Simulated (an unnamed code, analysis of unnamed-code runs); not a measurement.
# NaS (P6_3/mmc), nudged elastic band: V_S hop (2.1 Å) (q = +1), part 2 of 4

Aim: the barrier of one jump in NaS (P6_3/mmc) at charge +1: V_S hop (2.1 Å). The model is a cell of 32 host atoms with 1 S taken out; S is the atom that moves.

unnamed code; plane-wave PAW DFT, PBEsol; nudged elastic band between two relaxed defect structures at fixed charge in a uniform background.

So far: Starting point; Relaxation of the start point, charge +1.

## Step 3: Relaxation of the end point, charge +1

Level of this step: plane-wave PAW DFT, PBEsol; relaxation of all atoms of a defect supercell at fixed charge in a uniform background (unnamed code).

The end point is relaxed in the same cell and settings, so that the two energies compare.

File qp1_M1.end/input.yaml:

```yaml
crystal:
  lattice:
    - [8.91764388, 0.0, 0.0]
    - [-4.45882194, 7.72290614, 0.0]
    - [0.0, 0.0, 10.06536459]
  atoms:
    - { symbol: Na, position: [0.0, 0.0, 0.0] }
    - { symbol: Na, position: [0.0, 0.0, 0.5] }
    - { symbol: Na, position: [0.16666667, 0.33333333, 0.25] }
[... 2 atom lines left out ...]
    - { symbol: S, position: [0.33333333, 0.16666667, 0.1425377] }
[... 2 atom lines left out ...]
    - { symbol: Na, position: [0.0, 0.5, 0.0] }
    - { symbol: Na, position: [0.0, 0.5, 0.5] }
    - { symbol: Na, position: [0.16666667, 0.83333333, 0.25] }
[... 2 atom lines left out ...]
    - { symbol: S, position: [0.333333, 0.666667, 0.355811] }
[... 1 atom line left out ...]
    - { symbol: Na, position: [0.5, 0.0, 0.0] }
    - { symbol: Na, position: [0.5, 0.0, 0.5] }
[... 6 atom lines left out ...]
    - { symbol: Na, position: [0.5, 0.5, 0.0] }
    - { symbol: Na, position: [0.5, 0.5, 0.5] }
    - { symbol: Na, position: [0.66666667, 0.83333333, 0.25] }
[... 2 atom lines left out ...]
    - { symbol: S, position: [0.83333333, 0.66666667, 0.1425377] }
[... 1 atom line left out ...]
    - { symbol: S, position: [0.66666667, 0.83333333, 0.8574623] }
total_charge: 1
basis:
  ecutwfc: 420
  xc_grid: 2
hamiltonian:
  xc: pbesol
kpoints:
  mp_grid: { grid: [1, 1, 1], shift: [0.25, 0.25, 0.25] }
magnetization:
  spin_polarized: true
  initial_magnetization: 1
  spin_locking: { lock_magnetization: hard }
scf:
  occupations: { method: fixed }
  max_iter: 80
output:
  forces: true
relax:
  f_tol: 0.02
  max_steps: 70
  random_displacement: { amplitude: 0.03, seed: 919 }
```

Launch:

```sh
> dft run input.yaml --threads 4 --pin off --max-ram 7536MiB --backend cpu --events-out ev --progress --plain --runs-dir out
```

Numbers of over 12 decimals in the logs are rounded to 6 here.

What it wrote:

```text
[...]
Crystal: 31 atoms, lattice volume = 693.203 Å³
Basis set: ecut = 420 eV, 13539 PW (Γ), exchange–correlation on 120×120×144 points (8 copies of the dense FFT grid, shifted against one another)
Bands: 148, of which v1, the nominal top of the filled ones, is band 117 counted from 1 (116 counted from 0)
Symmetry: 1 space group operations
k-points: 1
[...]
Starting moments: Σ|m| = 1 μB on 31 of 31 sites
[...]
SCF iter   1: F=—  HF=-36927.075904 eV  |F-HF|=—  |Δ(HF+E_count)|=         —  Δρ=3.08e-2 (↑2.73e-2 ↓3.08e-2)  dr2=2.27e1  dr2_m=5.52e-2  M=1.000 μB ∫|m|=1.022 μB  β_m=0.30  ethr=3.10e-3  ⟨swp⟩=5.0  Hψ=951  notcnv=0  defer=53
[...]
- { symbol: S, position: [0.170181, 0.329730, 0.864594] }
    - { symbol: Na, position: [-0.009307, 0.497725, -0.001847] }
    - { symbol: Na, position: [0.029800, 0.517309, 0.490309] }
    - { symbol: Na, position: [0.165579, 0.833098, 0.253737] }
    - { symbol: Na, position: [0.334320, 0.665528, 0.753681] }
    - { symbol: S, position: [0.167469, 0.829766, 0.650692] }
    - { symbol: S, position: [0.330263, 0.669330, 0.324648] }
    - { symbol: S, position: [0.167103, 0.831901, 0.865473] }
[...]
- { symbol: S, position: [0.668001, 0.327386, 0.638234] }
[...]
- { symbol: Na, position: [0.507204, 0.491847, -0.001918] }
    - { symbol: Na, position: [0.482702, 0.517631, 0.486412] }
    - { symbol: Na, position: [0.657971, 0.831827, 0.250720] }
    - { symbol: Na, position: [0.836487, 0.663033, 0.744895] }
    - { symbol: S, position: [0.668279, 0.829271, 0.653207] }
    - { symbol: S, position: [0.830498, 0.668373, 0.147784] }
    - { symbol: S, position: [0.830773, 0.670328, 0.361048] }
    - { symbol: S, position: [0.669187, 0.831847, 0.866568] }
[key lines of the parts left out:]
SCF converged after 9 iterations
Magnetization: 1.0000 μB (117.0000 up, 116.0000 down)
Free energy (F): -36917.384536 eV
Fermi energy:    3.228650 (↑ 3.213888, ↓ 3.228650) eV
```

Wall time 32 s (4 threads of Intel Xeon 6975P-C (Granite Rapids), shared host); peak memory 1.3 GiB; 1.7 min of CPU time.

Step by step:

```tsv
step	energy less that of the first step (eV)	largest force component (eV/Å)
1	0.0000	0.5455
2	-0.2810	0.2499
3	-0.3369	0.0847
4	-0.3291	0.0695
5	-0.3462	0.0257
6	-0.3473	0.0155
```

Relaxation step 4 was tried and not accepted.

The atoms that moved most (Å, from the sites as typed, ahead of the random displacement, the mean shift of all atoms taken out):

```tsv
atom	dx	dy	dz	length
S14	-0.038	0.024	-0.316	0.320
Na25	-0.231	0.139	-0.139	0.304
Na17	-0.018	-0.239	-0.099	0.259
Na10	0.190	0.137	-0.100	0.255
Na18	-0.049	0.032	0.131	0.143
Na24	0.102	-0.060	-0.022	0.120
S28	0.034	-0.028	0.105	0.114
S31	0.031	-0.008	0.089	0.094
```

Neighbours of S14 at the end:

```tsv
atom	distance (Å)
Na11	2.635
Na3	2.637
Na26	2.638
Na17	2.851
Na10	2.857
Na25	2.858
S13	4.123
S5	4.189
Na16	4.202
Na9	4.204
S28	4.214
```

This step gave:

```
free energy                                                                                       : -36917.3845 eV
total moment                                                                                      : 1 μB
integral of the absolute spin density                                                             : 1.061 μB
spin contamination                                                                                : 7.33e-4
largest move from the ideal geometry of this structure, a common shift of the far atoms taken out : 0.3419 Å
```

The relaxation gained 0.347 eV and ended with a largest force component of 0.016 eV/Å. The end lies within 1 meV of the start.

(Part 2 of 4 ends here.)

[Logs are printed without paths, hosts, clocks, repeated set-up lines and the standing remarks that a program may print on its own settings, such as how far it seeks lower states.]

[Hosts, paths, dates, database ids (printed as entryN), source tags and the programs' standing remarks are cut or masked in the printed files.]
